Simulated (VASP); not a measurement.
# Basis-Set Limit of the G₀W₀ Gap of Zincblende BP from Two Runs

## Problem

Zincblende boron phosphide is an indirect-gap semiconductor. Its quasiparticle gap in G₀W₀ depends slowly on the number of empty bands N and on the cutoff E^χ of the screened interaction. Each larger run costs much more than the last, so it pays to know what a further run would give, and how far even that run is from the complete basis.

Two runs are available, both starting from LDA. A starting structure for one or more of the runs came from the Crystallography Open Database, and the atoms were relaxed in LDA with the cell held fixed. The gap is taken between the band edges found on the k-point mesh.

| quantity | symbol | value | unit | origin |
| --- | --- | --- | --- | --- |
| k-point mesh of the calculation | k | 4×4×4 | – | setting of the run |
| band edges on the mesh: valence top, conduction bottom (fractional k); the true edges may lie off the mesh | k_v, k_c | (0, 0, 0), (0.5, 0.5, 0) | – | computed [1] |
| Kohn-Sham gap on the mesh | E_g^KS | 1.269 | eV | computed [1] |
| bands, run 1 | N_1 | 56 | – | setting of the run |
| screening cutoff, run 1 | E^χ_1 | 100 | eV | setting of the run |
| quasiparticle gap on the mesh, run 1 | E(g,1) | 1.810 | eV | computed [1] |
| shift of the valence top, run 1 | Δ(v,1) | −0.137 | eV | computed [1] |
| bands, run 2 | N_2 | 112 | – | setting of the run |
| screening cutoff, run 2 | E^χ_2 | 160 | eV | setting of the run |
| quasiparticle gap on the mesh, run 2 | E(g,2) | 1.933 | eV | computed [1] |
| shift of the valence top, run 2 | Δ(v,2) | −0.414 | eV | computed [1] |
| bands, run 3 | N_3 | 200 | – | setting of the run |
| screening cutoff, run 3 | E^χ_3 | 240 | eV | setting of the run |

[1] Computed: VASP 6.6.1, plane waves and PAW, G0W0 on LDA.

1. Show that the error of a band energy falls as 1/N when bands and cutoff rise together, and find what property of a state sets the coefficient.
2. Find the gap in the complete basis and predict the gap of run 3.
3. Do the same for the shift of the valence top. How much of its drift survives in the gap?
4. Test the predictions against run 3 and judge the extrapolated limit.

## Solution

### The tail of the screened interaction

The slowly converging part of the self-energy is the Coulomb hole. In its static form it is a local potential,

Σ_COH(r) = ½ W_p(r, r), with W_p = W − v,

where v is the bare Coulomb interaction. At large wavenumber G screening is weak, and W_p can be taken to first order in the response χ₀:

W_p(G) ≈ v(G)² χ₀(G), with v(G) = e²/(ε₀G²).

An electron pushed to large G costs about ħ²G²/2m. Second-order perturbation theory then gives, for local electron density n,

χ₀(G) ≈ −4mn/(ħ²G²).

So W_p falls as 1/G⁶. The part lost beyond a cutoff G_c is

½ ∫_{G>G_c} W_p(G) d³G/(2π)³ = −m e⁴ n / (3π² ε₀² ħ² G_c³).

The static form omits the energy of the empty state from the denominator. That energy is also about ħ²G²/2m, so restoring it halves the prefactor and leaves the power unchanged.

High empty states are nearly free-electron-like. In a cell of volume V, the number of bands up to energy E_c = ħ²G_c²/2m is

N ≈ V G_c³/(6π²) ∝ V E_c^(3/2).

The error therefore goes as E_c^(−3/2), or 1/N:

E(N) = E(∞) + b/N.

The lost term is negative, so a truncated sum leaves each level too high. Its coefficient is proportional to ∫|ψ|² n d³r, the electron density that the state samples. The coefficient is fitted below, which also absorbs the quasiparticle renormalisation.

The runs respect the pairing of bands and cutoff. From run 1 to run 2 the cutoff rises by a factor of 1.6, and 1.6^(3/2) is about 2, which is the factor in the bands.

### The gap

The variable 1/N changes between the runs by

δx = 1/N₁ − 1/N₂ = 1/56 − 1/112 = 0.008929.

The coefficient of the gap is

b = (E_g,1 − E_g,2)/δx = (1.810 eV − 1.933 eV)/0.008929 = −13.8 eV,

and the limit is

E_g,∞ = E_g,2 − b/N₂ = 1.933 eV + 13.8 eV/112 = 2.056 eV.

Because N was doubled, the distance still to go equals the last change, 0.123 eV, which checks the arithmetic.

For run 3, with 200 bands,

E_g,3 = E_g,∞ + b/N₃ = 2.056 eV − 13.8 eV/200 = 1.987 eV.

The predicted change from run 2 is

δ = 1.987 eV − 1.933 eV = 0.054 eV.

### The valence edge and the partial cancellation

The same steps for the shift of the valence top give

b_v = (Δ_v,1 − Δ_v,2)/δx = (−0.137 eV + 0.414 eV)/0.008929 = 31.0 eV,

Δ_v,∞ = Δ_v,2 − b_v/N₂ = −0.414 eV − 31.0 eV/112 = −0.691 eV,

Δ_v,3 = Δ_v,∞ + b_v/N₃ = −0.691 eV + 31.0 eV/200 = −0.536 eV.

The share of this drift left in the gap is

|b/b_v| = 13.8/31.0 = 0.45.

The conduction edge has the coefficient b_v + b = 17.2 eV. Both edges sink as the basis grows, but the valence top sinks faster, so the gap opens. This is the order expected from the derivation: the valence top is a bonding state concentrated where the valence density is high, while the conduction state samples less of it.

### Test against the third run

| quantity | model | reference value | unit | model less reference |
| --- | --- | --- | --- | --- |
| gap, against run 3 | 1.987 | 1.992 (a) | eV | −0.0050 |
| change from run 2 | 0.054 | 0.059 (a) | eV | −0.0050 |
| valence shift of run 3 | −0.536 | −0.542 (a) | eV | +0.0060 |

(a) Full calculation, as in [1].

The reference is a larger G₀W₀ run with the same potentials and mesh, so it tests the extrapolation and not the accuracy of G₀W₀ for BP. The predicted change is the stringent measure, since most of the gap was already present in run 2. The law gives that change too small by 0.005 eV, a little under a tenth of it. Rounding of the inputs accounts for only about 0.001 eV.

The miss sits in the valence edge. Its predicted level is 0.006 eV too high, whereas the conduction edge, obtained by adding the gap, is off by only 0.001 eV.

Imperfect pairing of bands and cutoff in run 3 can be argued to matter by only about 0.001 eV. A more likely cause, though a conjecture, is that run 1 is slightly too small for the pure 1/G⁶ tail, so that the first pair of runs underestimates the valence coefficient.

Run 3 covers 0.44 of the distance from run 2 to the limit. If the larger drift continues as 1/N, the miss grows to about 0.01 eV, and the complete-basis gap lies that much above 2.056 eV. Run 3 itself is still roughly 0.07 eV short of the limit.

This limit belongs to the chosen potentials and mesh. The conduction minimum of BP lies on the line from Γ to X, short of X, while the mesh places the edge at X. The true indirect gap at the same level of theory is therefore somewhat smaller.

### Range of validity

The law needs a cutoff well above the valence-band width and the plasmon energy. In smaller bases the details of the bands and the strong screening at low G take over, and no single power holds. If only the bands or only the cutoff is raised, the other truncation remains and produces a false plateau. At very large cutoffs, the potentials' description of high-energy states near the nuclei becomes the limit.

Ordinary doping hardly alters the tail, because it adds little to the total electron density; its effect on the gap comes mainly from interactions at small wavenumber. Temperature acts mainly through lattice vibrations and expansion, which this fixed-lattice extrapolation does not describe.

Measured cost of this study's runs, whether or not they are used above (VASP, BP, 2 atoms), all on 8 MPI ranks of Intel Xeon Platinum 8259CL at 2.50GHz (Skylake/Cascade Lake), shared host:

| run | level | k-mesh | cutoff | bands | screening cutoff | runs | wall time |
| --- | --- | --- | --- | --- | --- | --- | --- |
| relaxation of atoms | LDA | 8×8×8 | 370 eV | – | – | 1 | 1.8 s |
| SCF and bands | LDA | 8×8×8 to 12×12×12 | 370 eV to 520 eV | – | – | 4 | 2.6 to 3.4 s each |
| SCF and bands | PBE | 8×8×8 | 370 eV | – | – | 1 | 3 s |
| SCF and bands | r2SCAN | 8×8×8 | 370 eV | – | – | 1 | 8.8 s |
| cell relaxation | LDA | 8×8×8 | 450 eV | – | – | 2 | 1.6 to 2.4 s each |
| SCF | LDA | 4×4×4 to 8×8×8 | 340 eV to 370 eV | – | – | 4 | 1.2 to 1.4 s each |
| SCF and bands | HSE06 | 6×6×6 | 370 eV | – | – | 1 | 51 s |
| SCF and bands | PBE0 | 6×6×6 | 370 eV | – | – | 1 | 43 s |
| SCF and bands | – | 6×6×6 | 370 eV | – | – | 1 | 43 s |
| empty bands | LDA | 4×4×4 | 340 eV | – | – | 3 | 1.4 to 1.6 s each |
| G0W0 | LDA | 4×4×4 | 340 eV | 56 to 200 | 100 eV to 240 eV | 3 | 4 to 11 s each |

Each time is that of one step. Some steps read the files of earlier runs, which need not all be listed here.
